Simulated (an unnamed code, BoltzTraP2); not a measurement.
**ZnBr2: band edges, effective masses and transport**

How do electrons and holes move in ZnBr2? Find the band edges, their curvature and the transport coefficients against doping.

Method: DFT PBEsol, scalar-relativistic, plane waves, PAW, in the unnamed code.

## 1. The structure

Symmetry: C2/m, No. 12, monoclinic system. Conventional cell: a = 6.321 Å, b = 4.281 Å, c = 7.066 Å, α = 90.00°, β = 100.11°, γ = 90.00°. Zn has 6 Br at 2.42 to 2.86 Å nearest. Nearest to Br lie 3 Zn at 2.42 to 2.86 Å. Farther neighbours and most contacts between anions are not listed.

## 2. A first look on a coarse mesh

A cheap first run: it tells metal from semiconductor and sets the mesh and the occupations of what follows.

Contents of input.yaml:

```yaml
crystal:
  lattice:
    - [3.16047, -2.140532, 0.0]
    - [3.16047, 2.140532, 0.0]
    - [-1.24067, 0.0, 6.955843]
  atoms:
    - { symbol: Zn, position: [0.0, 0.0, 0.0] }
    - { symbol: Br, position: [0.266613, 0.266613, 0.791603] }
    - { symbol: Br, position: [0.733387, 0.733387, 0.208397] }
kpoints:
  mp_grid: { grid: [6, 6, 4] }
hamiltonian:
  xc: pbesol
scf:
  occupations: { method: gaussian, width: 0.1 }
output:
  forces: true
  stress: true
  eigenvalues: true
```

On the command line:

```bash
dft run input.yaml --threads 2 --pin off --max-ram 5120MiB --backend cpu --events-out ev --progress --plain --runs-dir out
```

Numbers of over 12 decimals in the logs are rounded to 6 here.

The log of the run:

```text
Engine: dft, aarch64-unknown-linux-gnu
Pseudopotentials: kind: paw
Pseudopotential: Zn, paw, valence charge 12, recommended cutoff 420 eV (normal), Zn.paw
Pseudopotential: Br, paw, valence charge 7, recommended cutoff 420 eV (normal), Br.paw
Functional definition: PBEsol
  exchange = pbesol_x
  correlation = pbesol_c
Crystal: 3 atoms, lattice volume = 94.114 Å³
Basis set: ecut = 420 eV, 1853 PW (Γ), exchange–correlation on 54×54×96 points (8 copies of the dense FFT grid, shifted against one another)
Bands: 17, of which v1, the nominal top of the filled ones, is band 13 counted from 1 (12 counted from 0)
Symmetry: 4 space group operations
Space group: C2/m (ITA 12), of the structure as read, at distance tolerance 4.5e-5 Å
k-points: 47 of 144
Non-local potential: Zn, projectors of the file, l = 0: 2, l = 1: 2, l = 2: 3, l = 3: 1
Non-local potential: Br, projectors of the file, l = 0: 2, l = 1: 2, l = 2: 2
PAW form: soft (Blöchl's): semilocal exchange-correlation on the pseudo side does not see the compensation charge
PAW frozen core: Zn, regenerated for the run's functional, and the local potential with it (the file was generated under x = pbe(κ = 0.804, μ = 0.219515), c = pbe(β = 0.066725))
PAW frozen core: Br, regenerated for the run's functional, and the local potential with it (the file was generated under x = pbe(κ = 0.804, μ = 0.219515), c = pbe(β = 0.066725))
PAW one-centre angular grid: Zn, 590 points (default); XC on 64 Gauss nodes
PAW one-centre angular grid: Br, 110 points (default); XC on 64 Gauss nodes
Initial density: superposition of atomic densities (neutral atoms: chi_scale 0, normalization atom), corrected by the library's trained network
Initial wavefunctions: pseudopotential atomic-orbital guess
Functional: x = pbesol(κ = 0.804, μ = 0.123457), c = pbesol(β = 0.046)
SCF iter   1: F=—  HF=-8756.120524 eV  |F-HF|=—  |Δ(HF+E_count)|=         —  Δρ=2.98e-3  dr2=8.51e-3  ethr=1.77e-3  ⟨swp⟩=5.7  Hψ=4421  notcnv=0
preconditioner: auto → Resta (q_TF=auto, 2.202 Å⁻¹)  ε∞=4.0  [insulator: Δε(μ)=3.038 eV  Ē_g=11.299 eV  σ=0.100 eV  W_gap=1.00  n_scr=20 (ndim 8)  ℏωp=19.5 eV  f_vac=0.189  D(μ)=0.00/eV (n_scr^D=0)  ε∞_Penn≈4.0]
SCF iter   2: F=—  HF=-8756.118637 eV  |F-HF|=—  |Δ(HF+E_count)|=   1.89e-3  Δρ=1.12e-3  dr2=2.01e-3  ethr=3.27e-5  ⟨swp⟩=2.6  Hψ=1898  notcnv=0
SCF iter   3: F=—  HF=-8756.118424 eV  |F-HF|=—  |Δ(HF+E_count)|=   2.13e-4  Δρ=9.04e-4  dr2=4.82e-4  ethr=7.71e-6  ⟨swp⟩=2.0  Hψ=1314  notcnv=0
SCF iter   4: F=—  HF=-8756.118288 eV  |F-HF|=—  |Δ(HF+E_count)|=   1.36e-4  Δρ=2.12e-4  dr2=3.44e-5  ethr=1.85e-6  ⟨swp⟩=2.4  Hψ=1278  notcnv=0
SCF iter   5: F=—  HF=-8756.118311 eV  |F-HF|=—  |Δ(HF+E_count)|=   2.27e-5  Δρ=6.06e-5  dr2=6.92e-6  ethr=1.32e-7  ⟨swp⟩=2.3  Hψ=1348  notcnv=0
SCF iter   6: F=—  HF=-8756.118311 eV  |F-HF|=—  |Δ(HF+E_count)|=   1.12e-7  Δρ=1.95e-5  dr2=2.86e-7  ethr=2.66e-8  ⟨swp⟩=2.7  Hψ=1319  notcnv=0
SCF iter   7: F=-8756.118311 eV  HF=-8756.118311 eV  |F-HF|=1.55e-8  |Δ(HF+E_count)|=   4.61e-7  Δρ=2.83e-6  dr2=9.71e-9  ethr=3.85e-10  ⟨swp⟩=6.1  Hψ=4177  notcnv=0
SCF 1 converged in 7 iterations: F = -8756.118311 eV  dr2 = 9.71e-9
  greatest PAW one-centre occupation: 0.989 electrons in one spin orbital (limit 2), on the Zn atom at site 0 (counted from 0), in its partial waves of l = 2
SCF converged after 7 iterations
Free energy (F): -8756.118311 eV
Harris-Foulkes:  -8756.118311 eV  (|F-HF|=1.55e-8)
Internal energy: -8756.118311 eV  (E = F + TS)
E sigma→0 (E₀):  -8756.118311 eV
Fermi energy:    2.902369 eV
--- Per-component energies (eV) ---
  E_band       = -90.421977
  E_kinetic    = 395.306768
  E_local      = -3183.552179  (includes V_loc(G=0)·N_el)
  E_nonlocal   = 760.215135
  E_hartree    = 1310.325160
  E_xc         = -655.977420
  E_vxc        = -256.657594  (∫ρ·V_xc dr)
  E_paw        = -6200.700971  (= ΣΔE_a)
  E_vpaw       = -426.386695  (= ΣTr[D̂ρ^β])
  E_aug_tail   = -0.000369  (compensation charges beyond the density's cutoff)
  E_ewald      = -1182.716332
  E_core_change = 0.981896  (= ΣΔE_core)
  E_smearing   = -0.000000  (= −TS)
  E_closure    = -0.000000  (closes the sum)
  Σ components = -8756.118311   (vs F -8756.118311, Δ=0.00e0)
--- Forces (eV/Å), atoms counted from 1 ---
  atom   1  Zn     0.00000000     0.00000000     0.00000000
  atom   2  Br    -0.05733249     0.00000000     0.21435567
  atom   3  Br     0.05733249     0.00000000    -0.21435567
  max |Σ_I F_I| component: 0.00e0 eV/Å
--- Stress (GPa, compression-positive) ---
       -2.184184       0.000000       0.278837
        0.000000      -3.247684       0.000000
        0.278838       0.000000      -1.186484
  P = ⅓ Tr σ = -2.2061 GPa (-22.061 kbar)
--- Band table (eV; the first three rows and the last of 47) ---
  k-point 0: bands = [... 9 lower, 0.9210, 1.1122, 1.2571, 1.2857, 4.4341, 6.3858, 7.8586, 9.7352]
  k-point 1: bands = [... 9 lower, 0.9356, 1.0947, 1.1299, 1.2855, 4.7552, 6.3995, 7.8745, 9.3921]
  k-point 2: bands = [... 9 lower, 0.9543, 1.0431, 1.0731, 1.2883, 5.0822, 6.4026, 7.8908, 9.1029]
  k-point 46: bands = [... 9 lower, -0.6331, -0.0522, 0.7248, 0.9171, 4.8267, 7.2901, 9.2531, 9.3805]
```

Run time: 1.8 s. Hardware: 2 threads of Arm Neoverse V2, shared host; peak memory 0.36 GiB; 3.4 s of CPU time.

In the SCF lines HF is the Harris–Foulkes energy and dr2 the Hartree energy of the density residual, in eV; the loop may stop once dr2 is under the threshold and the program's other checks hold. Hψ counts applications of the Hamiltonian.

Numbers from this step:

| Property | Result |
| --- | --- |
| free energy | -8756.1183 eV |
| pressure | -2.206 GPa |
| energy per atom | -2918.7061 eV |
| volume per atom | 31.37 Å³ |
| VBM k | 0, -0.5, -0.5 |
| CBM k | 0, 0, 0 |
| gap on the ground-state mesh | 3.066 eV |
| direct gap on the ground-state mesh | 3.148 eV |

Force by atom:

| atom | x (eV/Å) | y (eV/Å) | z (eV/Å) | size |
| --- | --- | --- | --- | --- |
| Zn1 | 0.000 | 0.000 | 0.000 | 0.000 |
| Br2 | -0.057 | 0.000 | 0.214 | 0.222 |
| Br3 | 0.057 | 0.000 | -0.214 | 0.222 |

The cell starts stretched (-2.2 GPa), and the mesh shows a gap of 3.07 eV.

## 3. Relaxation, k-mesh 6×6×4

Gaps and masses hang on the geometry, which is therefore relaxed at this level first.

input.yaml, the sections that differ from step 2:

```yaml
scf:
  occupations: { method: gaussian, width: 0.02 }
output:
  forces: true
  stress: true
  eigenvalues: true
  write_density: true
  write_potential: true
  elf: true
  volumetric_format: npy
relax:
  adjacent_minimum: "off"
  f_tol: 0.005
  max_steps: 80
  cell: { stress_tol: 0.05 }
# crystal, kpoints, hamiltonian: as in step 2
```

The log of the run:

```text
[...]
Crystal: 3 atoms, lattice volume = 94.114 Å³
Basis set: ecut = 420 eV, 1853 PW (Γ), exchange–correlation on 54×54×96 points (8 copies of the dense FFT grid, shifted against one another)
Bands: 17, of which v1, the nominal top of the filled ones, is band 13 counted from 1 (12 counted from 0)
Symmetry: 4 space group operations
[...]
k-points: 47 of 144
[...]
SCF iter   1: F=—  HF=-8756.120477 eV  |F-HF|=—  |Δ(HF+E_count)|=         —  Δρ=2.98e-3  dr2=8.46e-3  ethr=1.77e-3  ⟨swp⟩=6.3  Hψ=4630  notcnv=0
[...]
SCF iter   7: F=-8756.118311 eV  HF=-8756.118311 eV  |F-HF|=1.55e-8  |Δ(HF+E_count)|=   5.07e-7  Δρ=2.57e-6  dr2=8.27e-9  ethr=3.85e-10  ⟨swp⟩=11.0  Hψ=6895  notcnv=0
SCF 1 converged in 7 iterations: F = -8756.118311 eV  dr2 = 8.27e-9
[...]
relax step   1: F+E_penalty+E_count = -8756.11831128 eV  Δ(F+E_penalty+E_count) = +0.000e0 eV  max|allowed force component| = 2.144e-1 eV/Å  Δτ_max = 0.0000 Å  P = -2.206 GPa  Ω = 94.114 Å³  (7 SCF iters, dr2 threshold 1.00e-7 eV, accepted)
Crystal: 3 atoms, lattice volume = 87.487 Å³
Basis set: ecut = 420 eV, 1711 PW (Γ), exchange–correlation on 54×54×96 points (8 copies of the dense FFT grid, shifted against one another)
[...]
iter 1 solved again at ethr=9.24e-5 eV; its pass at ethr=3.10e-3 eV (dr2=2.40e-2 eV) is discarded
[...]
SCF iter   7: F=-8756.201243 eV  HF=-8756.201243 eV  |F-HF|=5.61e-8  |Δ(HF+E_count)|=   1.12e-6  Δρ=3.52e-6  dr2=2.89e-8  ethr=1.15e-9  ⟨swp⟩=12.9  Hψ=7742  notcnv=0
SCF 2 converged in 7 iterations: F = -8756.201243 eV  dr2 = 2.89e-8
relax step   2: F+E_penalty+E_count = -8756.20124313 eV  Δ(F+E_penalty+E_count) = -8.293e-2 eV  max|allowed force component| = 1.886e-1 eV/Å  Δτ_max = 0.0248 Å  P = +0.128 GPa  Ω = 87.487 Å³  energy of the carried Pulay correction = +1.483e-3 eV  (7 SCF iters, dr2 threshold 3.00e-7 eV, accepted)
Crystal: 3 atoms, lattice volume = 82.329 Å³
Basis set: ecut = 420 eV, 1599 PW (Γ), exchange–correlation on 54×54×96 points (8 copies of the dense FFT grid, shifted against one another)
[...]
SCF iter   7: F=-8756.237253 eV  HF=-8756.237253 eV  |F-HF|=1.53e-7  |Δ(HF+E_count)|=   2.37e-6  Δρ=6.76e-6  dr2=6.72e-8  ethr=1.15e-9  ⟨swp⟩=16.1  Hψ=9727  notcnv=0
SCF 3 converged in 7 iterations: F = -8756.237253 eV  dr2 = 6.72e-8
  Residual-converged pass: ⟨swp⟩=1.0  Hψ=988  notcnv=0  max |occ|·‖R‖ = 7.0e-9 eV (tolerance 1.0e-8 eV)  dr2=6.72e-8  dr2_onsite=1.38e-8  max |Δocc| = 0.0e0
relax step   3: F+E_penalty+E_count = -8756.23725292 eV  Δ(F+E_penalty+E_count) = -3.601e-2 eV  max|allowed force component| = 1.876e-1 eV/Å  Δτ_max = 0.0630 Å  P = +0.682 GPa  Ω = 82.329 Å³  energy of the carried Pulay correction = +2.715e-3 eV  (7 SCF iters, dr2 threshold 3.00e-7 eV, accepted)
[... from here on, the SCF cycles and remarks between the steps are left out ...]
relax step   4: F+E_penalty+E_count = -8756.28871704 eV  Δ(F+E_penalty+E_count) = -5.146e-2 eV  max|allowed force component| = 2.993e-2 eV/Å  Δτ_max = 0.0907 Å  P = +0.073 GPa  Ω = 81.787 Å³  energy of the carried Pulay correction = +2.849e-3 eV  (7 SCF iters, dr2 threshold 3.00e-7 eV, accepted)
relax step   5: F+E_penalty+E_count = -8756.28973056 eV  Δ(F+E_penalty+E_count) = -1.014e-3 eV  max|allowed force component| = 3.406e-3 eV/Å  Δτ_max = 0.0160 Å  P = -0.059 GPa  Ω = 81.241 Å³  energy of the carried Pulay correction = +2.984e-3 eV  (6 SCF iters, dr2 threshold 1.09e-7 eV, accepted)
relax step   6: F+E_penalty+E_count = -8756.29025106 eV  Δ(F+E_penalty+E_count) = -5.205e-4 eV  max|allowed force component| = 1.177e-2 eV/Å  Δτ_max = 0.0180 Å  P = +0.030 GPa  Ω = 80.275 Å³  energy of the carried Pulay correction = +3.226e-3 eV  (7 SCF iters, dr2 threshold 2.48e-8 eV, accepted)
relax step   7: F+E_penalty+E_count = -8756.29111198 eV  Δ(F+E_penalty+E_count) = -8.609e-4 eV  max|allowed force component| = 3.781e-2 eV/Å  Δτ_max = 0.0541 Å  P = -0.099 GPa  Ω = 78.485 Å³  energy of the carried Pulay correction = +3.681e-3 eV  (7 SCF iters, dr2 threshold 3.60e-8 eV, accepted)
relax step   8: F+E_penalty+E_count = -8756.29129495 eV  Δ(F+E_penalty+E_count) = -1.830e-4 eV  max|allowed force component| = 2.896e-2 eV/Å  Δτ_max = 0.0194 Å  P = +0.133 GPa  Ω = 77.854 Å³  energy of the carried Pulay correction = +3.844e-3 eV  (6 SCF iters, dr2 threshold 9.30e-8 eV, accepted)
relax step   9: F+E_penalty+E_count = -8756.29128345 eV  Δ(F+E_penalty+E_count) = +1.150e-5 eV  max|allowed force component| = 1.566e-2 eV/Å  Δτ_max = 0.0146 Å  P = +0.113 GPa  Ω = 78.620 Å³  energy of the carried Pulay correction = +3.647e-3 eV  (5 SCF iters, dr2 threshold 1.73e-7 eV, accepted)
relax step  10: F+E_penalty+E_count = -8756.29161062 eV  Δ(F+E_penalty+E_count) = -3.272e-4 eV  max|allowed force component| = 3.682e-3 eV/Å  Δτ_max = 0.0074 Å  P = -0.008 GPa  Ω = 78.464 Å³  energy of the carried Pulay correction = +3.687e-3 eV  (5 SCF iters, dr2 threshold 1.02e-7 eV, accepted)
relax step  11: F+E_penalty+E_count = -8756.29173712 eV  Δ(F+E_penalty+E_count) = -1.265e-4 eV  max|allowed force component| = 1.541e-3 eV/Å  Δτ_max = 0.0087 Å  P = +0.006 GPa  Ω = 78.272 Å³  energy of the carried Pulay correction = +3.736e-3 eV  (6 SCF iters, dr2 threshold 6.43e-9 eV, accepted)
relax step  12: F+E_penalty+E_count = -8756.29210975 eV  Δ(F+E_penalty+E_count) = -3.726e-4 eV  max|allowed force component| = 1.226e-2 eV/Å  Δτ_max = 0.0521 Å  P = +0.056 GPa  Ω = 77.682 Å³  energy of the carried Pulay correction = +3.889e-3 eV  (9 SCF iters, accepted)
relax step  13: F+E_penalty+E_count = -8756.29213837 eV  Δ(F+E_penalty+E_count) = -2.862e-5 eV  max|allowed force component| = 4.566e-3 eV/Å  Δτ_max = 0.0135 Å  P = +0.016 GPa  Ω = 78.170 Å³  energy of the carried Pulay correction = +3.762e-3 eV  (6 SCF iters, dr2 threshold 5.64e-8 eV, accepted)
relax step  14: F+E_penalty+E_count = -8756.29217886 eV  Δ(F+E_penalty+E_count) = -4.049e-5 eV  max|allowed force component| = 6.201e-3 eV/Å  Δτ_max = 0.0143 Å  P = +0.001 GPa  Ω = 78.267 Å³  energy of the carried Pulay correction = +3.737e-3 eV  (6 SCF iters, dr2 threshold 6.49e-9 eV, accepted)
relax step  15: F+E_penalty+E_count = -8756.29202519 eV  Δ(F+E_penalty+E_count) = +1.537e-4 eV  max|allowed force component| = 1.097e-2 eV/Å  Δτ_max = 0.0124 Å  P = +0.006 GPa  Ω = 78.754 Å³  energy of the carried Pulay correction = +3.612e-3 eV  (7 SCF iters, dr2 threshold 2.40e-9 eV, rejected (line search))
relax step  16: F+E_penalty+E_count = -8756.29215285 eV  Δ(F+E_penalty+E_count) = +2.601e-5 eV  max|allowed force component| = 3.134e-4 eV/Å  Δτ_max = 0.0051 Å  P = +0.000 GPa  Ω = 78.436 Å³  energy of the carried Pulay correction = +3.694e-3 eV  (8 SCF iters, accepted)
Basis set: ecut = 420 eV, 1537 PW (Γ), exchange–correlation on 50×50×96 points (8 copies of the dense FFT grid, shifted against one another)
[...]
SCF iter   7: F=-8756.289519 eV  HF=-8756.289519 eV  |F-HF|=3.46e-11  |Δ(HF+E_count)|=   9.21e-9  Δρ=1.62e-7  dr2=8.83e-12  ethr=1.00e-12  ⟨swp⟩=6.2  Hψ=5038  notcnv=0
SCF 17 converged in 7 iterations: F = -8756.289519 eV  dr2 = 8.83e-12
[...]
relax step  17: F+E_penalty+E_count = -8756.28951946 eV  Δ(F+E_penalty+E_count) = +2.633e-3 eV  max|allowed force component| = 5.099e-4 eV/Å  Δτ_max = 0.0000 Å  P = -0.016 GPa  Ω = 78.436 Å³  stress off target by 2.31e-2 GPa  SCF on the basis re-selected at this cell (its energy is not comparable with the rows above)  (7 SCF iters)
basis re-selected at this cell: Δ(F+E_penalty+E_count) = +2.633e-3 eV, ΔP = -0.016 GPa vs the last step (what re-selecting the basis moved, of the pressure what is left beyond the Pulay correction that the steps carried, after the strain that the cell walked since its last selection, with what the two solves' SCF thresholds leave and, on support functions, any second-order correction that the steps lacked; it is no measure of the basis error at this ecutwfc). The dense FFT grid was sized anew with the basis: this SCF ran on 25×25×48 points, the steps before it on 27×27×48, so part of this shift can come from that change (see relax.cell in the input reference). [rest of the remark cut]
SCF converged after 7 iterations
Free energy (F): -8756.289519 eV
[...]
Internal energy: -8756.289519 eV  (E = F + TS)
E sigma→0 (E₀):  -8756.289519 eV
Fermi energy:    4.791896 eV
[...]
--- Forces (eV/Å), atoms counted from 1 ---
  atom   1  Zn    -0.00000000     0.00000000     0.00000000
  atom   2  Br    -0.00018223     0.00000000    -0.00050989
  atom   3  Br     0.00018223    -0.00000000     0.00050989
  max |Σ_I F_I| component: 0.00e0 eV/Å
--- Stress (GPa, compression-positive) ---
       -0.007076       0.000000      -0.005730
        0.000000      -0.023067       0.000000
       -0.005730       0.000000      -0.016365
  P = ⅓ Tr σ = -0.0155 GPa (-0.155 kbar)
--- Band table (eV; the first three rows and the last of 47) ---
  k-point 0: bands = [... 9 lower, 2.8558, 2.8573, 3.1137, 3.1188, 6.4093, 8.5916, 11.0300, 11.0366]
  k-point 1: bands = [... 9 lower, 2.8310, 2.8322, 3.1381, 3.1404, 6.9284, 8.6015, 11.0732, 11.0815]
  k-point 2: bands = [... 9 lower, 2.8083, 2.8115, 3.1588, 3.1590, 7.4333, 8.5889, 11.1186, 11.1288]
  k-point 46: bands = [... 9 lower, 1.3043, 1.5435, 2.4003, 2.8831, 6.8692, 9.6142, 11.2570, 11.4064]
--- Relaxed structure (16 steps of the walk, 15 accepted, 1 SCFs on fresh bases) ---
  F+E_penalty+E_count = -8756.28951946 eV   max|allowed force component| = 5.099e-4 eV/Å   (the final SCF, on the basis selected at the relaxed cell)
  cell:  # Å, volume = 78.4358 Å³
    - [3.211642, -1.858917, -0.200023]
    - [3.211642, 1.858917, -0.200023]
    - [-1.700987, 0.0, 6.674908]
  atoms:
    - { symbol: Zn, position: [-1.649056540250552e-19, -1.649056540250552e-19, -3.7408624863517045e-19] }
    - { symbol: Br, position: [0.259784, 0.259784, 0.776118] }
    - { symbol: Br, position: [0.740216, 0.740216, 0.223882] }
```

The job ended after 43 s (2 threads; peak memory 0.4 GiB).

The steps of the relaxation:

| step | energy less that of the first step (eV) | largest force component (eV/Å) | pressure (GPa) | volume (Å³) |
| --- | --- | --- | --- | --- |
| 1 | 0.0000 | 0.2144 | -2.21 | 94.11 |
| 2 | -0.0829 | 0.1886 | 0.13 | 87.49 |
| 3 | -0.1189 | 0.1876 | 0.68 | 82.33 |
| 4 | -0.1704 | 0.0299 | 0.07 | 81.79 |
| 5 | -0.1714 | 0.0034 | -0.06 | 81.24 |
| 6 | -0.1719 | 0.0118 | 0.03 | 80.27 |
| 7 | -0.1728 | 0.0378 | -0.10 | 78.49 |
| 8 | -0.1730 | 0.0290 | 0.13 | 77.85 |
| 9 | -0.1730 | 0.0157 | 0.11 | 78.62 |
| 10 | -0.1733 | 0.0037 | -0.01 | 78.46 |
| 11 | -0.1734 | 0.0015 | 0.01 | 78.27 |
| 12 | -0.1738 | 0.0123 | 0.06 | 77.68 |
| 13 | -0.1738 | 0.0046 | 0.02 | 78.17 |
| 14 | -0.1739 | 0.0062 | 0.00 | 78.27 |
| 15 | -0.1737 | 0.0110 | 0.01 | 78.75 |
| 16 | -0.1738 | 0.0003 | 0.00 | 78.44 |
| 17* | -0.1712 | 0.0005 | -0.02 | 78.44 |

Relaxation steps marked * repeat the geometry before them on a plane-wave basis chosen anew for their cell, so energy and pressure can jump there. Relaxation step 15 was tried and not accepted.

Forces are held to the 4 operations that the run works with; a distortion that breaks them can't arise in this run.

| cell as run | before | after | change |
| --- | --- | --- | --- |
| a (Å) | 3.817 | 3.716 | -2.6 % |
| b (Å) | 3.817 | 3.716 | -2.6 % |
| c (Å) | 7.066 | 6.888 | -2.5 % |
| α (°) | 98.36 | 105.40 | +7.2 % |
| β (°) | 98.36 | 105.40 | +7.2 % |
| γ (°) | 68.22 | 60.03 | -12.0 % |
| volume (Å³/atom) | 31.37 | 26.15 | -16.7 % |

The atoms that moved most (Å, as changes of fractional coordinates times the final cell):

| atom | dx | dy | dz | length |
| --- | --- | --- | --- | --- |
| Br2 | -0.018 | 0.000 | -0.101 | 0.102 |
| Br3 | 0.018 | 0.000 | 0.101 | 0.102 |

The relaxed structure:

```xyz
3
Lattice="3.2116 -1.8589 -0.2000 3.2116 1.8589 -0.2000 -1.7010 0.0000 6.6749" Properties=species:S:1:pos:R:3 pbc="T T T"
Zn    0.0000    0.0000    0.0000
Br    0.3485    0.0000    5.0766
Br    4.3738    0.0000    1.1983
```

This step gave:

```yaml
free_energy: -8756.2895 eV
pressure: -0.01550 GPa
energy_per_atom: -2918.7632 eV
volume_per_atom: 26.15 Å³
vbm_k: 0.1667, 0.1667, 0.25
cbm_k: -0.5, -0.5, 0
gap_on_the_ground_state_mesh: 3.218 eV
direct_gap_on_the_ground_state_mesh: 3.291 eV
```

Valence density in the ac plane of the cell as run, not the conventional one, at fractional y = 0.260, with atoms of Br within 0.2 Å of it. It is the smooth field of the valence electrons, not physical close to the nuclei.

Ten even steps from '0' (0.0 e/Å³) to '9' (1.1 e/Å³), each cell a mean:
```
21122222112333
12345543211221
24799985311111
47987997311011
59832797310012
69723895210012
69978973100012
57999631000012
24554310000001
11221100000000
00000000000000
00000000000000
00000000000000
00000000000000
00000000000000
00000000000000
00000000000000
00000000000000
11000000000011
11000000000111
21100000001122
21100000001233
31100000012344
21100000112454
```
Columns run along a (3.7 Å), rows up along c (6.9 Å). Atoms in or near the plane, at fractional coordinates: Br at (0.26, 0.78).

(Part 1 of 4 ends here.)

[Launcher and loader lines and one remark on files are left out of these logs.]

[Logs are printed without paths, hosts, clocks, repeated set-up lines and the standing remarks that a program may print on its own settings, such as how far it seeks lower states.]

[Hosts, paths, dates, database ids (printed as entryN), source tags and the programs' standing remarks are cut or masked in the printed files.]
